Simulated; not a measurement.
# Tl_Zn (0) in a 54-atom cell of ZnS (F-43m)

How does the lattice of ZnS (F-43m) respond to Tl_Zn at charge 0, and which states lie at the filling edge? The model is a cell of 54 host atoms with 1 Zn taken out and 1 Tl put in.

Method: plane-wave PAW DFT, r2SCAN; relaxation and single points of a defect supercell.

**1. The structure**

The cell holds 54 atoms: 26 Zn, 27 S and 1 Tl. Cell: a = 11.435 Å, b = 11.435 Å, c = 11.435 Å, α = 60.0°, β = 60.0°, γ = 60.0°. It derives from ZnS (space group F-43m). Nearest the centre at fractional (0.667, 0.333, 0.667): Tl47 at 0.00 Å, S22 at 2.33 Å, S40 at 2.33 Å, S24 at 2.33 Å, S28 at 2.33 Å, Zn43 at 3.81 Å, Zn35 at 3.81 Å, Zn11 at 3.81 Å.

Known beforehand: the electronic dielectric constant, 6.09, and the static one, 9.21, computed on the host (DFPT, PBEsol, on the r2SCAN cell), and a cell off the functional's own equilibrium shifts the ionic part.

The cell's shortest repeat is 11.4 Å.

Spin is on, and the cell's moment is fixed at 1 μB.

**2. Relaxation, r2SCAN**

Each atom starts 0.05 Å or so off its site in a random direction: a symmetric start keeps its symmetry, and would miss off-centre moves and Jahn–Teller distortions. Forces are taken at one point at (¼, ¼, ¼). The electron count is odd, so at least one spin is unpaired; this run locks the moment at 1 μB.

q0_M1.relax/input.yaml

```yaml
crystal:
  lattice:
    - [0.0, 8.08548368, 8.08548368]
    - [8.08548368, 0.0, 8.08548368]
    - [8.08548368, 8.08548368, 0.0]
  atoms:
    - { symbol: Zn, position: [0.0, 0.0, 0.0] }
    - { symbol: S, position: [0.25, 0.25, 0.25] }
    - { symbol: Zn, position: [0.0, 0.0, 0.33333333] }
    - { symbol: S, position: [0.25, 0.25, 0.58333333] }
    - { symbol: Zn, position: [0.0, 0.0, 0.66666667] }
    - { symbol: S, position: [0.25, 0.25, 0.91666667] }
    - { symbol: Zn, position: [0.0, 0.33333333, 0.0] }
    - { symbol: S, position: [0.25, 0.58333333, 0.25] }
    - { symbol: Zn, position: [0.0, 0.33333333, 0.33333333] }
    - { symbol: S, position: [0.25, 0.58333333, 0.58333333] }
    - { symbol: Zn, position: [0.0, 0.33333333, 0.66666667] }
    - { symbol: S, position: [0.25, 0.58333333, 0.91666667] }
    - { symbol: Zn, position: [0.0, 0.66666667, 0.0] }
    - { symbol: S, position: [0.25, 0.91666667, 0.25] }
    - { symbol: Zn, position: [0.0, 0.66666667, 0.33333333] }
    - { symbol: S, position: [0.25, 0.91666667, 0.58333333] }
    - { symbol: Zn, position: [0.0, 0.66666667, 0.66666667] }
    - { symbol: S, position: [0.25, 0.91666667, 0.91666667] }
    - { symbol: Zn, position: [0.33333333, 0.0, 0.0] }
    - { symbol: S, position: [0.58333333, 0.25, 0.25] }
    - { symbol: Zn, position: [0.33333333, 0.0, 0.33333333] }
    - { symbol: S, position: [0.58333333, 0.25, 0.58333333] }
    - { symbol: Zn, position: [0.33333333, 0.0, 0.66666667] }
    - { symbol: S, position: [0.58333333, 0.25, 0.91666667] }
    - { symbol: Zn, position: [0.33333333, 0.33333333, 0.0] }
    - { symbol: S, position: [0.58333333, 0.58333333, 0.25] }
    - { symbol: Zn, position: [0.33333333, 0.33333333, 0.33333333] }
    - { symbol: S, position: [0.58333333, 0.58333333, 0.58333333] }
    - { symbol: Zn, position: [0.33333333, 0.33333333, 0.66666667] }
    - { symbol: S, position: [0.58333333, 0.58333333, 0.91666667] }
    - { symbol: Zn, position: [0.33333333, 0.66666667, 0.0] }
    - { symbol: S, position: [0.58333333, 0.91666667, 0.25] }
    - { symbol: Zn, position: [0.33333333, 0.66666667, 0.33333333] }
    - { symbol: S, position: [0.58333333, 0.91666667, 0.58333333] }
    - { symbol: Zn, position: [0.33333333, 0.66666667, 0.66666667] }
    - { symbol: S, position: [0.58333333, 0.91666667, 0.91666667] }
    - { symbol: Zn, position: [0.66666667, 0.0, 0.0] }
    - { symbol: S, position: [0.91666667, 0.25, 0.25] }
    - { symbol: Zn, position: [0.66666667, 0.0, 0.33333333] }
    - { symbol: S, position: [0.91666667, 0.25, 0.58333333] }
    - { symbol: Zn, position: [0.66666667, 0.0, 0.66666667] }
    - { symbol: S, position: [0.91666667, 0.25, 0.91666667] }
    - { symbol: Zn, position: [0.66666667, 0.33333333, 0.0] }
    - { symbol: S, position: [0.91666667, 0.58333333, 0.25] }
    - { symbol: Zn, position: [0.66666667, 0.33333333, 0.33333333] }
    - { symbol: S, position: [0.91666667, 0.58333333, 0.58333333] }
    - { symbol: Tl, position: [0.66666667, 0.33333333, 0.66666667] }
    - { symbol: S, position: [0.91666667, 0.58333333, 0.91666667] }
    - { symbol: Zn, position: [0.66666667, 0.66666667, 0.0] }
    - { symbol: S, position: [0.91666667, 0.91666667, 0.25] }
    - { symbol: Zn, position: [0.66666667, 0.66666667, 0.33333333] }
    - { symbol: S, position: [0.91666667, 0.91666667, 0.58333333] }
    - { symbol: Zn, position: [0.66666667, 0.66666667, 0.66666667] }
    - { symbol: S, position: [0.91666667, 0.91666667, 0.91666667] }
  host:
    repeats: [3, 3, 3]
    atoms:
      - { symbol: Zn, position: [0.0, 0.0, 0.0] }
      - { symbol: S, position: [0.75, 0.75, 0.75] }
basis:
  ecutwfc: 500
  xc_grid: 2
hamiltonian:
  xc: r2scan
  pseudopotentials: { kind: paw, paw: { folder: soft_1 } }
kpoints:
  mp_grid: { grid: [1, 1, 1], shift: [0.25, 0.25, 0.25] }
magnetization:
  spin_polarized: true
  initial_magnetization: 1
  spin_locking: { lock_magnetization: hard }
scf:
  occupations: { method: fixed }
  max_iter: 60
output:
  forces: true
  charged_corrections:
    epsilon: 6.09
    static_epsilon: 9.21
    defect_position: [0.666667, 0.333333, 0.666667]
relax:
  f_tol: 0.02
  max_steps: 80
  random_displacement: { amplitude: 0.05, seed: 2329 }
checkpoint:
  write: "../q0_M1.relax.run"
  compress: false
  write_wavefunctions: true
  write_every: 100000
```

The run is started by

```bash
$ dft run input.yaml --threads 4 --pin off --max-ram 15073MiB --backend cpu --events-out ev --progress --plain --runs-dir out
```

Numbers of over 12 decimals in the logs are rounded to 6 here.

Output:

```text
[... repeated set-up lines and file paths are left out, and long positions are rounded to six places ...]
Warning: This run holds its total moment fixed (magnetization.spin_locking.lock_magnetization: hard) and mixes its density by anderson or broyden (scf.mixing.algorithm, typed or taken by auto). [...]
Engine: dft, aarch64-unknown-linux-gnu
Pseudopotentials: kind: paw
Pseudopotential: Zn, paw, valence charge 12, recommended cutoff 500 eV (meta_gga), soft_1/Zn.paw
Pseudopotential: S, paw, valence charge 6, recommended cutoff 500 eV (meta_gga), soft_1/S.paw
Pseudopotential: Tl, paw, valence charge 13, recommended cutoff 500 eV (meta_gga), soft_1/Tl.paw
Functional definition: r2SCAN
  parameter k0 = 0.174
  parameter k1 = 0.065
  parameter a1 = 4.9479
  exchange = r2scan_x(k0 = k0, k1 = k1, a1 = a1)
  correlation = r2scan_c
Crystal: 54 atoms, lattice volume = 1057.178 Å³
Basis set: ecut = 500 eV, 26813 PW (Γ), exchange–correlation on 180×180×180 points (8 copies of the dense FFT grid, shifted against one another)
Bands: 298, of which v1, the nominal top of the filled ones, is band 244 counted from 1 (243 counted from 0)
Symmetry: 1 space group operations
k-points: 1
Non-local potential: Zn, projectors of the file, l = 0: 2, l = 1: 2, l = 2: 3, l = 3: 1
Non-local potential: S, projectors of the file, l = 0: 2, l = 1: 2, l = 2: 1
Non-local potential: Tl, projectors of the file, l = 0: 2, l = 1: 2, l = 2: 2, l = 3: 1
PAW form: soft (Blöchl's): semilocal exchange-correlation on the pseudo side does not see the compensation charge
PAW frozen core: Zn, regenerated for the run's functional (the file was generated under x = pbe(κ = 0.804, μ = 0.219515), c = pbe(β = 0.066725))
PAW frozen core: S, regenerated for the run's functional (the file was generated under x = pbe(κ = 0.804, μ = 0.219515), c = pbe(β = 0.066725))
PAW frozen core: Tl, regenerated for the run's functional (the file was generated under x = pbe(κ = 0.804, μ = 0.219515), c = pbe(β = 0.066725))
PAW one-centre angular grid: Zn, 590 points (default); XC on 160 Gauss nodes
PAW one-centre angular grid: S, 302 points (default); XC on 160 Gauss nodes
PAW one-centre angular grid: Tl, 590 points (default); XC on 160 Gauss nodes
Initial density: superposition of atomic densities (chi_scale 0.1, normalization cell, long waves kept (reshape's long-wave potential 0.06 eV rms))
Starting moments: Σ|m| = 1 μB on 54 of 54 sites
Initial wavefunctions: pseudopotential atomic-orbital guess
Functional: x = r2scan, c = r2scan; τ floored in thin density (d = 2e-4 eV/Å³)
SCF iter   1: F=—  HF=-122431.544689 eV  |F-HF|=—  |Δ(HF+E_count)|=         —  Δρ=2.71e-2 (↑2.50e-2 ↓2.71e-2)  dr2=1.61e1  dr2_τ=1.16e-1  dr2_m=2.83e-2  M=1.000 μB ∫|m|=1.009 μB  β_m=1.20  ethr=3.10e-3  ⟨swp⟩=5.0  Hψ=2186  notcnv=0  defer=98
preconditioner: auto → Resta (q_TF=auto, 2.398 Å⁻¹)  ε∞=5.4  [insulator: Δε(μ)=0.699 eV  Ē_g=12.032 eV  n_scr=258 (ndim 8)  ℏωp=25.2 eV  f_vac=0.000  ε∞_Penn≈5.4]
spin=Collinear: Resta preconditioning applied to the charge; magnetization (m = ρ↑ − ρ↓) channel mixes plain (no charge-response kernel on spin).
SCF iter   2: F=—  HF=-122430.184332 eV  |F-HF|=—  |Δ(HF+E_count)|=    1.36e0  Δρ=1.54e-2 (↑1.54e-2 ↓1.52e-2)  dr2=6.53e0  dr2_τ=1.19e-2  dr2_m=8.15e-4  M=1.000 μB ∫|m|=1.078 μB  β_m=1.20  ethr=3.10e-3  ⟨swp⟩=3.0  Hψ=1040  notcnv=0  defer=102  κ⁻¹=1.0e0(r=1)
SCF iter   3: F=—  HF=-122430.004091 eV  |F-HF|=—  |Δ(HF+E_count)|=   1.80e-1  Δρ=5.66e-3 (↑5.57e-3 ↓5.66e-3)  dr2=1.17e0  dr2_τ=3.10e-3  dr2_m=2.13e-3  M=1.000 μB ∫|m|=1.113 μB  β_m=1.20  ethr=1.34e-3  ⟨swp⟩=3.0  Hψ=988  notcnv=0  defer=105  κ⁻¹=4.2e-2(r=2)
SCF iter   4: F=—  HF=-122430.000718 eV  |F-HF|=—  |Δ(HF+E_count)|=   3.37e-3  Δρ=2.19e-3 (↑1.96e-3 ↓2.19e-3)  dr2=1.43e-1  dr2_τ=7.06e-4  dr2_m=1.54e-3  M=1.000 μB ∫|m|=1.100 μB  β_m=1.20  ethr=2.41e-4  ⟨swp⟩=2.0  Hψ=1034  notcnv=0  defer=105  κ⁻¹=9.9e-3(r=3)
SCF iter   5: F=—  HF=-122430.042216 eV  |F-HF|=—  |Δ(HF+E_count)|=   4.15e-2  Δρ=1.42e-3 (↑1.42e-3 ↓1.30e-3)  dr2=5.28e-2  dr2_τ=2.12e-4  dr2_m=2.75e-4  M=1.000 μB ∫|m|=1.098 μB  β_m=1.20  ethr=2.93e-5  ⟨swp⟩=2.5  Hψ=744  notcnv=0  defer=105  κ⁻¹=3.1e-3(r=4)
SCF iter   6: F=—  HF=-122430.052573 eV  |F-HF|=—  |Δ(HF+E_count)|=   1.04e-2  Δρ=5.59e-4 (↑4.86e-4 ↓5.59e-4)  dr2=9.02e-3  dr2_τ=3.28e-5  dr2_m=9.83e-5  M=1.000 μB ∫|m|=1.104 μB  β_m=1.20  ethr=1.08e-5  ⟨swp⟩=3.0  Hψ=964  notcnv=0  defer=105  κ⁻¹=4.4e-4(r=5)
SCF iter   7: F=—  HF=-122430.052774 eV  |F-HF|=—  |Δ(HF+E_count)|=   2.01e-4  Δρ=3.59e-4 (↑3.59e-4 ↓3.53e-4)  dr2=3.76e-3  dr2_τ=1.41e-5  dr2_m=5.52e-6  M=1.000 μB ∫|m|=1.103 μB  β_m=1.20  ethr=1.85e-6  ⟨swp⟩=1.0  Hψ=624  notcnv=0  defer=105  κ⁻¹=1.5e-4(r=6)
SCF iter   8: F=—  HF=-122430.053083 eV  |F-HF|=—  |Δ(HF+E_count)|=   3.09e-4  Δρ=1.18e-4 (↑1.13e-4 ↓1.18e-4)  dr2=4.00e-4  dr2_τ=2.23e-6  dr2_m=6.59e-6  M=1.000 μB ∫|m|=1.102 μB  β_m=1.20  ethr=7.72e-7  ⟨swp⟩=2.0  Hψ=988  notcnv=0  defer=105  κ⁻¹=9.8e-6(r=7)
SCF iter   9: F=—  HF=-122430.053377 eV  |F-HF|=—  |Δ(HF+E_count)|=   2.94e-4  Δρ=9.64e-5 (↑9.64e-5 ↓9.38e-5)  dr2=2.12e-4  dr2_τ=1.04e-6  dr2_m=5.34e-7  M=1.000 μB ∫|m|=1.102 μB  β_m=1.20  ethr=8.21e-8  ⟨swp⟩=2.0  Hψ=984  notcnv=0  defer=105  κ⁻¹=5.5e-6(r=8)
SCF iter  10: F=—  HF=-122430.053558 eV  |F-HF|=—  |Δ(HF+E_count)|=   1.80e-4  Δρ=3.91e-5 (↑3.91e-5 ↓3.67e-5)  dr2=4.14e-5  dr2_τ=1.82e-7  dr2_m=6.25e-7  M=1.000 μB ∫|m|=1.102 μB  β_m=1.20  ethr=4.35e-8  ⟨swp⟩=2.0  Hψ=926  notcnv=0  defer=105  κ⁻¹=2.6e-6(r=8)
SCF iter  11: F=—  HF=-122430.053532 eV  |F-HF|=—  |Δ(HF+E_count)|=   2.55e-5  Δρ=2.30e-5 (↑2.30e-5 ↓2.24e-5)  dr2=1.77e-5  dr2_τ=8.61e-8  dr2_m=1.25e-8  M=1.000 μB ∫|m|=1.102 μB  β_m=1.20  ethr=2.05e-9  ⟨swp⟩=4.0  Hψ=2065  notcnv=0  κ⁻¹=2.1e-6(r=8)
SCF iter  12: F=—  HF=-122430.053512 eV  |F-HF|=—  |Δ(HF+E_count)|=   1.99e-5  Δρ=9.13e-6 (↑9.13e-6 ↓8.60e-6)  dr2=7.50e-7  dr2_τ=1.29e-8  dr2_m=5.59e-8  M=1.000 μB ∫|m|=1.102 μB  β_m=1.20  ethr=2.05e-9  ⟨swp⟩=4.0  Hψ=1998  notcnv=0  κ⁻¹=9.8e-6(r=8)
SCF iter  13: F=-122430.053518 eV  HF=-122430.053516 eV  |F-HF|=2.52e-6  |Δ(HF+E_count)|=   3.19e-6  Δρ=7.15e-6 (↑6.91e-6 ↓7.15e-6)  dr2=5.68e-7  dr2_τ=3.01e-9  dr2_m=1.95e-9  M=1.000 μB ∫|m|=1.102 μB  ethr=1.54e-10  ⟨swp⟩=3.0  Hψ=1578  notcnv=0
SCF 1 converged in 13 iterations: F = -122430.053518 eV  dr2 = 5.68e-7
  greatest PAW one-centre occupation: 0.984 electrons in one spin orbital (limit 2), on the Zn atom at site 50 (counted from 0), in its partial waves of l = 2
[...]
SCF iter   1: F=—  HF=-122432.573698 eV  |F-HF|=—  |Δ(HF+E_count)|=         —  Δρ=1.72e-4 (↑1.70e-4 ↓1.72e-4)  dr2=9.36e-4  dr2_τ=1.06e-3  dr2_m=3.69e-5  M=1.000 μB ∫|m|=1.181 μB  β_m=1.20  ethr=2.04e-6  ⟨swp⟩=5.0  Hψ=1477  notcnv=0  defer=105
SCF iter   2: F=—  HF=-122432.577196 eV  |F-HF|=—  |Δ(HF+E_count)|=   3.50e-3  Δρ=1.03e-4 (↑1.03e-4 ↓1.02e-4)  dr2=2.22e-4  dr2_τ=1.15e-6  dr2_m=1.24e-6  M=1.000 μB ∫|m|=1.182 μB  β_m=1.20  ethr=1.92e-7  ⟨swp⟩=3.0  Hψ=1307  notcnv=0  defer=105  κ⁻¹=1.0e0(r=1)
SCF iter   3: F=—  HF=-122432.577201 eV  |F-HF|=—  |Δ(HF+E_count)|=   5.21e-6  Δρ=7.00e-5 (↑6.82e-5 ↓7.00e-5)  dr2=9.83e-5  dr2_τ=3.85e-7  dr2_m=9.95e-8  M=1.000 μB ∫|m|=1.182 μB  β_m=1.20  ethr=4.56e-8  ⟨swp⟩=2.0  Hψ=850  notcnv=0  defer=101  κ⁻¹=1.9e-2(r=2)
SCF iter   4: F=—  HF=-122432.577869 eV  |F-HF|=—  |Δ(HF+E_count)|=   6.68e-4  Δρ=1.83e-5 (↑1.83e-5 ↓1.77e-5)  dr2=9.80e-6  dr2_τ=4.16e-8  dr2_m=1.05e-7  M=1.000 μB ∫|m|=1.182 μB  β_m=1.20  ethr=2.02e-8  ⟨swp⟩=2.5  Hψ=957  notcnv=0  defer=99  κ⁻¹=1.8e-3(r=3)
SCF iter   5: F=—  HF=-122432.577873 eV  |F-HF|=—  |Δ(HF+E_count)|=   3.61e-6  Δρ=8.98e-6 (↑8.93e-6 ↓8.98e-6)  dr2=3.81e-6  dr2_τ=8.80e-9  dr2_m=2.79e-8  M=1.000 μB ∫|m|=1.182 μB  β_m=1.20  ethr=2.01e-9  ⟨swp⟩=2.0  Hψ=854  notcnv=0  defer=99  κ⁻¹=8.0e-4(r=4)
SCF iter   6: F=—  HF=-122432.577873 eV  |F-HF|=—  |Δ(HF+E_count)|=   7.98e-7  Δρ=3.98e-6 (↑3.63e-6 ↓3.98e-6)  dr2=7.03e-7  dr2_τ=1.82e-9  dr2_m=1.26e-8  M=1.000 μB ∫|m|=1.182 μB  β_m=1.20  ethr=7.83e-10  ⟨swp⟩=2.5  Hψ=958  notcnv=0  defer=99  κ⁻¹=1.6e-4(r=5)
SCF iter   7: F=—  HF=-122432.577874 eV  |F-HF|=—  |Δ(HF+E_count)|=   6.72e-8  Δρ=2.07e-6 (↑2.07e-6 ↓2.05e-6)  dr2=2.26e-7  dr2_τ=5.37e-10  dr2_m=1.79e-9  M=1.000 μB ∫|m|=1.182 μB  β_m=1.20  ethr=1.44e-10  ⟨swp⟩=2.0  Hψ=930  notcnv=0  defer=99  κ⁻¹=5.5e-5(r=6)
SCF iter   8: F=—  HF=-122432.577874 eV  |F-HF|=—  |Δ(HF+E_count)|=   3.51e-8  Δρ=8.01e-7 (↑8.01e-7 ↓7.94e-7)  dr2=2.73e-8  dr2_τ=1.20e-10  dr2_m=1.26e-9  M=1.000 μB ∫|m|=1.182 μB  β_m=1.20  ethr=2.05e-11  ⟨swp⟩=4.0  Hψ=2015  notcnv=0  κ⁻¹=7.1e-6(r=7)
SCF iter   9: F=-122432.577874 eV  HF=-122432.577874 eV  |F-HF|=3.25e-9  |Δ(HF+E_count)|=   1.57e-8  Δρ=4.12e-7 (↑4.05e-7 ↓4.12e-7)  dr2=7.11e-9  dr2_τ=2.90e-11  dr2_m=5.80e-11  M=1.000 μB ∫|m|=1.182 μB  ethr=5.61e-12  ⟨swp⟩=3.5  Hψ=1699  notcnv=0
SCF 7 converged in 9 iterations: F = -122432.577874 eV  dr2 = 7.11e-9
relax step   7: F+E_penalty+E_count = -122432.57787359 eV  Δ(F+E_penalty+E_count) = -7.311e-4 eV  max|allowed force component| = 5.216e-3 eV/Å  Δτ_max = 0.0106 Å  (9 SCF iters, accepted)
NSCF: frozen V_eff on 1 k-points
the band table was solved once a step of the walk had ended and its energy, with any forces and stress, was formed, with the checks that follow a solve (2623 applications of the Hamiltonian). They found nothing against the state; [...]
iter 1 solved again at ethr=1.47e-12 eV; its pass at ethr=3.10e-3 eV (dr2=7.14e-9 eV) is discarded
SCF iter   1: F=—  HF=-122432.577874 eV  |F-HF|=—  |Δ(HF+E_count)|=         —  Δρ=4.13e-7 (↑4.05e-7 ↓4.13e-7)  dr2=7.10e-9  dr2_τ=2.89e-11  dr2_m=5.85e-11  M=1.000 μB ∫|m|=1.182 μB  β_m=1.20  ethr=1.47e-12  ⟨swp⟩=2.0  Hψ=2140  notcnv=0
SCF iter   2: F=-122432.577874 eV  HF=-122432.577874 eV  |F-HF|=2.10e-9  |Δ(HF+E_count)|=   1.88e-9  Δρ=3.15e-7 (↑3.10e-7 ↓3.15e-7)  dr2=4.50e-9  dr2_τ=1.38e-11  dr2_m=2.59e-12  M=1.000 μB ∫|m|=1.182 μB  ethr=1.46e-12  ⟨swp⟩=2.5  Hψ=1092  notcnv=0
SCF 8 converged in 2 iterations: F = -122432.577874 eV  dr2 = 4.50e-9
NSCF: frozen V_eff on 1 k-points
the band table was solved once a step of the walk had ended and its energy, with any forces and stress, was formed, with the checks that follow a solve (1804 applications of the Hamiltonian). They found nothing against the state; [...]
SCF converged after 2 iterations
Stability not checked: this state was not tested for a lower state beside it, because the mixer in use, unlike msr1, does not test its closes by its own steps (another_mixer; see scf.mixing.algorithm and scf.lower_state_search)
Magnetization: 1.0000 μB (244.0000 up, 243.0000 down)
Absolute magnetization: 1.1651 μB (∫|ρ↑−ρ↓|, with the PAW one-centre terms)
Spin contamination: 0.0031 ħ² per cell (⟨S²⟩ above its minimum at these occupations)
Per-site moments (μB) at R_I (Å): [(4.3190741939012555e-6, 0.959959), (0.00286246, 0.950005), (-4.663012376978027e-6, 0.959178), [... 51 left out ...]
Free energy (F): -122432.577874 eV
Harris-Foulkes:  -122432.577874 eV  (|F-HF|=2.10e-9)
Internal energy: -122432.577874 eV  (E = F + TS)
E sigma→0 (E₀):  -122432.577874 eV
Fermi energy:    7.406676 (↑ 7.406676, ↓ 5.767534) eV
--- Per-component energies (eV) ---
  E_band       = 3.807565
  E_kinetic    = 6943.538043
  E_local      = -60035.002811  (includes V_loc(G=0)·N_el)
  E_nonlocal   = 22732.425670
  E_hartree    = 22962.563842
  E_xc         = -4266.730429
  E_vxc        = -3884.467321  (∫ρ·V_xc dr)
  E_paw        = -76700.037944  (= ΣΔE_a)
  E_vpaw       = -11869.072677  (= ΣTr[D̂ρ^β])
  E_aug_tail   = 0.001791  (compensation charges beyond the density's cutoff)
  E_vtau       = 191.257667  (kinetic-family band-sum trace: ∫τ·v_τ [+ j·A + Jᵃ·Aᵃ] dr)
  E_ewald      = -34062.663849
  E_core_change = -6.672186  (= ΣΔE_core)
  E_smearing   = -0.000000  (= −TS)
  E_closure    = -0.000000  (closes the sum)
  Σ components = -122432.577874   (vs F -122432.577874, Δ=0.00e0)
--- Forces (eV/Å), atoms counted from 1 ---
  atom   1  Zn    -0.00136100     0.00171178     0.00028772
  atom   2  S      0.00101442     0.00446009     0.00229149
  [... 8 atoms left out ...]
  atom  11  Zn     0.00198701     0.00213854     0.00186857
  [... 10 atoms left out ...]
  atom  22  S      0.00274719    -0.00003206    -0.00121955
  [... 1 atom left out ...]
  atom  24  S     -0.00052104    -0.00387258    -0.00273249
  atom  25  Zn    -0.00140119    -0.00010131     0.00164391
  [... 2 atoms left out ...]
  atom  28  S     -0.00051530    -0.00249074    -0.00519543
  [... 6 atoms left out ...]
  atom  35  Zn    -0.00185729     0.00158556    -0.00036109
  [... 4 atoms left out ...]
  atom  40  S     -0.00072831    -0.00228654    -0.00316265
  [... 2 atoms left out ...]
  atom  43  Zn     0.00107034     0.00296274     0.00325109
  [... 3 atoms left out ...]
  atom  47  Tl    -0.00238620    -0.00158875    -0.00102876
  [... 5 atoms left out ...]
  atom  53  Zn     0.00082458     0.00426049     0.00335142
  [... 1 atom left out ...]
  max |Σ_I F_I| component: 1.44e-3 eV/Å
--- Band table (eV) ---
  k-point 0 ↑: bands = ["-7.9416", "-7.5566", "-7.3669", "-7.3668", [... 290 left out ...] "12.9884", "13.0437", "13.0440", "13.1236"]
  k-point 0 ↓: bands = ["-7.9182", "-7.5307", "-7.3366", "-7.3365", [... 290 left out ...] "13.0100", "13.0595", "13.0599", "13.1407"]
--- Relaxed structure (7 steps of the walk, 7 accepted, 0 SCFs on fresh bases) ---
  F+E_penalty+E_count = -122432.57787359 eV   max|allowed force component| = 5.216e-3 eV/Å
  atoms:
    - { symbol: Zn, position: [0.000407, -0.000127, -0.000666] }
    - { symbol: S, position: [0.251271, 0.249752, 0.250150] }
    [... 8 atoms left out ...]
    - { symbol: Zn, position: [0.002996, 0.334294, 0.666998] }
    [... 10 atoms left out ...]
    - { symbol: S, position: [0.570829, 0.237004, 0.569664] }
    [... 1 atom left out ...]
    - { symbol: S, position: [0.573885, 0.240022, 0.946553] }
    - { symbol: Zn, position: [0.328707, 0.333924, 0.003516] }
    [... 2 atoms left out ...]
    - { symbol: S, position: [0.573877, 0.613873, 0.572708] }
    [... 6 atoms left out ...]
    - { symbol: Zn, position: [0.328698, 0.670829, 0.666601] }
    [... 4 atoms left out ...]
    - { symbol: S, position: [0.947676, 0.240044, 0.572747] }
    [... 2 atoms left out ...]
    - { symbol: Zn, position: [0.668068, 0.334286, 0.001920] }
    [... 3 atoms left out ...]
    - { symbol: Tl, position: [0.664867, 0.331079, 0.663774] }
    [... 5 atoms left out ...]
    - { symbol: Zn, position: [0.668068, 0.669194, 0.666996] }
    [... 1 atom left out ...]
```

Run time: 8.8 min. Hardware: 4 threads of Arm Neoverse V1, shared host; peak memory 5 GiB; 35 min of CPU time.

The steps of the relaxation:

```csv
step,energy less that of the first step (eV),largest force component (eV/Å)
1,0.0000,2.5792
2,-1.9443,1.0540
3,-2.5109,0.1547
4,-2.5214,0.0626
5,-2.5234,0.0272
6,-2.5236,0.0227
7,-2.5244,0.0052
```

The atoms that moved most (Å, from the sites as typed, ahead of the random displacement, the mean shift of all atoms taken out):

```csv
atom,dx,dy,dz,length
S22,-0.210,-0.210,-0.210,0.364
S28,0.166,-0.161,0.167,0.285
S40,-0.161,0.167,0.167,0.285
S24,0.166,0.167,-0.161,0.285
Zn29,0.021,-0.049,-0.049,0.072
Zn45,-0.049,-0.048,0.021,0.072
Zn41,-0.049,0.021,-0.049,0.072
Tl47,-0.036,-0.036,-0.036,0.063
```

The largest force component ends at 0.0052 eV/Å, within the tolerance of 0.02 eV/Å. The energy fell by 2.52 eV, counted from the randomly displaced start.

Neighbours of Tl47 at the end:

```csv
atom,distance (Å)
S22,2.635
S24,2.641
S28,2.641
S40,2.641
Zn45,3.829
Zn29,3.829
Zn41,3.829
Zn25,3.865
Zn35,3.865
Zn9,3.865
Zn37,3.865
Zn51,3.865
Zn5,3.865
Zn53,3.903
Zn11,3.904
Zn43,3.904
```

[end of part 1 of 2]

[Logs are printed without paths, hosts, clocks, repeated set-up lines and the standing remarks that a program may print on its own settings, such as how far it seeks lower states.]

[Hosts, paths, dates, database ids (printed as entryN), source tags and the programs' standing remarks are cut or masked in the printed files.]

[A defect's name tells the site on which it was built; relaxed atoms can leave that site.]

[For some hosts the program warned that the k-mesh of the response run may be too coarse for force constants and the static dielectric constant; such warnings are not shown here.]
